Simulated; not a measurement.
## SrCo2P2: which magnetic order is lowest

A self-consistent run ends on one state, which hangs on the start. Several orders of SrCo2P2 are therefore started and their energies compared.

Main program and level: unnamed code; PBEsol; plane-wave spin-polarised DFT, collinear, PAW, self-consistent single point; PAW set soft_1.

This is a report of a sequence of runs, with most program output left out.

In doubt: warnings of the run leave room for a lower electronic state (step 3), so energies may not be the lowest and differences between runs may mislead.

## 1. The starting structure

It takes space group I4/mmm (No. 139, tetragonal). The conventional cell has a = 3.794 Å, b = 3.794 Å, c = 11.610 Å, α = 90.00°, β = 90.00°, γ = 90.00°. Nearest to Sr lie 8 P at 3.18 Å and 8 Co at 3.47 Å. Nearest to Co lie 4 P at 2.24 Å and 4 Co at 2.68 Å and 4 Sr at 3.47 Å. P has 4 Co at 2.24 Å and 4 Sr at 3.18 Å nearest. Farther neighbours are not listed.

## 2. Order 1, typed as ferro ++

A self-consistent run from these starting moments shows which magnetic state they lead to.

All moments start parallel, the simplest order.

Contents of input.yaml:

```yaml
crystal:
  lattice:
    - [-1.897, 1.897, 5.805]
    - [1.897, -1.897, 5.805]
    - [1.897, 1.897, -5.805]
  atoms:
    - { symbol: Sr, position: [0.0, 0.0, 0.0] }
    - { symbol: Co, position: [0.75, 0.25, 0.5], spin: 2.0 }
    - { symbol: Co, position: [0.25, 0.75, 0.5], spin: 2.0 }
    - { symbol: P, position: [0.3525, 0.3525, 0.0] }
    - { symbol: P, position: [0.6475, 0.6475, 0.0] }
magnetization:
  spin_polarized: true
kpoints:
  mp_grid: { grid: [14, 14, 14] }
hamiltonian:
  xc: pbesol
  pseudopotentials: { kind: paw, paw: { folder: soft_1 }, xc_functional: pbe }
scf:
  occupations: { method: fermi_dirac, width: 0.1 }
  lower_state_search: "off"
checkpoint:
  write: ground.run
  compress: false
  write_wavefunctions: false
  write_every: 100000
```

Started as:

```bash
$ dft run input.yaml --threads 4 --pin off --max-ram 8192MiB --backend cpu --events-out ev --progress --plain --runs-dir out
```

Wall time 39 s (4 threads of Arm Neoverse V1, shared host); peak memory 1.1 GiB.

Site moment by atom:

```
atom  site moment (μB)
 Sr1             0.005
 Co2             0.245
 Co3             0.245
  P4             0.001
  P5             0.001
```

The run ends ferromagnetic, with moments up to 0.245 μB.

## 3. Order 2, typed as antiferro +−

Now an order with opposed moments, at the same cutoff and smearing.

input.yaml: that of step 2 with these lines changed.

```diff
@@ -8,3 +8,3 @@
     - { symbol: Co, position: [0.75, 0.25, 0.5], spin: 2.0 }
-    - { symbol: Co, position: [0.25, 0.75, 0.5], spin: 2.0 }
+    - { symbol: Co, position: [0.25, 0.75, 0.5], spin: -2.0 }
     - { symbol: P, position: [0.3525, 0.3525, 0.0] }
```

Wall time 95 s (4 threads); peak memory 1.1 GiB; 6.3 min of CPU time.

The site moment vanishes on all atoms.

The run ends non-magnetic by the rule used here (no moment over 0.15 μB; the largest is 0.000), 0.496 meV an atom above the first run in free energy.

## 4. Run 3 (antiferro q=(0,0,1/2) +−−+)

Wavevectors q are in fractions of the reciprocal vectors of the first cell as typed.

The cell is doubled to 10 atoms to hold this order.

input.yaml, the sections that differ from step 3:

```yaml
crystal:
  lattice:
    - [-1.897, 1.897, 5.805]
    - [1.897, -1.897, 5.805]
    - [3.794, 3.794, -11.61]
  atoms:
    - { symbol: Sr, position: [0.0, 0.0, 0.0] }
    - { symbol: Sr, position: [0.0, 0.0, 0.5] }
    - { symbol: Co, position: [0.75, 0.25, 0.25], spin: 2.0 }
    - { symbol: Co, position: [0.75, 0.25, 0.75], spin: -2.0 }
    - { symbol: Co, position: [0.25, 0.75, 0.25], spin: -2.0 }
    - { symbol: Co, position: [0.25, 0.75, 0.75], spin: 2.0 }
    - { symbol: P, position: [0.3525, 0.3525, 0.0] }
    - { symbol: P, position: [0.3525, 0.3525, 0.5] }
    - { symbol: P, position: [0.6475, 0.6475, 0.0] }
    - { symbol: P, position: [0.6475, 0.6475, 0.5] }
kpoints:
  mp_grid: { grid: [14, 14, 7] }
# magnetization, hamiltonian, scf, checkpoint: as in step 3
```

The job ended after 2.3 min (4 threads; peak memory 2.7 GiB).

Site moment by atom:

```
atom  site moment (μB)
 Sr1            0.0000
 Sr2            0.0000
 Co3            0.0002
 Co4           -0.0002
 Co5           -0.0002
 Co6            0.0002
  P7            0.0000
  P8            0.0000
  P9            0.0000
 P10            0.0000
```

The run ends non-magnetic by the rule used here (no moment over 0.15 μB; the largest is 0.000), 0.492 meV an atom above the first run in free energy.

## 5. Order 4, typed as antiferro q=(0,0,1/2) +−+−

This order needs a doubled cell of 10 atoms.

input.yaml: that of step 4 with these lines changed.

```diff
@@ -10,4 +10,4 @@
     - { symbol: Co, position: [0.75, 0.25, 0.75], spin: -2.0 }
-    - { symbol: Co, position: [0.25, 0.75, 0.25], spin: -2.0 }
-    - { symbol: Co, position: [0.25, 0.75, 0.75], spin: 2.0 }
+    - { symbol: Co, position: [0.25, 0.75, 0.25], spin: 2.0 }
+    - { symbol: Co, position: [0.25, 0.75, 0.75], spin: -2.0 }
     - { symbol: P, position: [0.3525, 0.3525, 0.0] }
```

Run time: 2.5 min. Hardware: 4 threads; peak memory 2.7 GiB.

The run ends non-magnetic by the rule used here (no moment over 0.15 μB; the largest is 0.000), 0.492 meV an atom above the first run in free energy.

## 6. Order 5, typed as antiferro q=(0,1/2,0) +−+−

This order needs a doubled cell of 10 atoms.

This run holds the same structure in another cell (b 6.395 → 12.790 Å, c 12.790 → 6.395 Å).

input.yaml, the sections that differ from step 5:

```yaml
crystal:
  lattice:
    - [-1.897, 1.897, 5.805]
    - [3.794, -3.794, 11.61]
    - [1.897, 1.897, -5.805]
  atoms:
    - { symbol: Sr, position: [0.0, 0.0, 0.0] }
    - { symbol: Sr, position: [0.0, 0.5, 0.0] }
    - { symbol: Co, position: [0.75, 0.125, 0.5], spin: 2.0 }
    - { symbol: Co, position: [0.75, 0.625, 0.5], spin: -2.0 }
    - { symbol: Co, position: [0.25, 0.375, 0.5], spin: 2.0 }
    - { symbol: Co, position: [0.25, 0.875, 0.5], spin: -2.0 }
    - { symbol: P, position: [0.3525, 0.17625, 0.0] }
    - { symbol: P, position: [0.3525, 0.67625, 0.0] }
    - { symbol: P, position: [0.6475, 0.32375, 0.0] }
    - { symbol: P, position: [0.6475, 0.82375, 0.0] }
kpoints:
  mp_grid: { grid: [14, 7, 14] }
# magnetization, hamiltonian, scf, checkpoint: as in step 5
```

It took 2.9 min on 4 threads; peak memory 4.1 GiB.

The run ends non-magnetic by the rule used here (no moment over 0.15 μB; the largest is 0.000), 0.496 meV an atom above the first run in free energy.

## 7. Ranking

Lowest of the starts tried; no proof of the ground state; «order kept» is no where a typed moment turned over or fell under 0.15 μB. Ranking, by row:

```
               typed order    final state  order kept  energy over the lowest (meV an atom)  energy (meV a magnetic atom)  largest moment (μB)  net moment (μB a cell)  atoms
                  ferro ++  ferromagnetic         yes                                     0                             0                0.245                   0.506      5
antiferro q=(0,0,1/2) +-+-   non-magnetic          no                                 0.492                          1.23                    0                       0     10
antiferro q=(0,0,1/2) +--+   non-magnetic          no                                 0.492                          1.23                    0                       0     10
antiferro q=(0,1/2,0) +-+-   non-magnetic          no                                 0.496                         1.239                    0                       0     10
              antiferro +-   non-magnetic          no                                 0.496                         1.239                    0                       0      5
```

## 8. Summary of results

- lowest state found: ferromagnetic (typed ferro ++)
- largest site moment in that state: 0.245 μB
- net moment a cell in that state: 0.51 μB
- next state: non-magnetic, 1.23 meV a magnetic atom higher

What this shows: Of the runs that finished, the ferromagnetic state from the start «ferro ++» lies lowest, with moments up to 0.245 μB, 1.2 meV a magnetic atom below the next, a non-magnetic state. That difference is the free energy gained by forming the moments at this smearing; at zero width it is larger. 4 of 5 starts lost or turned typed moments, so their energies belong to the state reached, not the one typed. These are free energies at a smearing of 0.1 eV; extrapolated to zero width the step to the next state is 5.42 meV a magnetic atom.

What this leaves open: Only free energies at a smearing of 0.1 eV are compared; with states at the Fermi level the differences shift at zero width. Only 2 distinct end states were reached, which is no proof of the ground state: further patterns and wavevectors are not in the ranking. The cell is a database entry; whether it is the phase that this substance takes at low temperature was not checked, so the results belong to this structure alone. The program's own search for lower states was off in the run that this rests on.

[Logs and program files are shortened in this print: banners, set-up blocks, solver, clock and traceback lines can be left out without a mark of their own.]

[Logs are printed without paths, hosts, clocks, repeated set-up lines and the standing remarks that a program may print on its own settings, such as how far it seeks lower states.]

[Hosts, paths, dates, database ids (printed as entryN), source tags and the programs' standing remarks are cut or masked in the printed files.]

[Where a cell is said to come from a database of computed structures, the database is the Materials Project.]
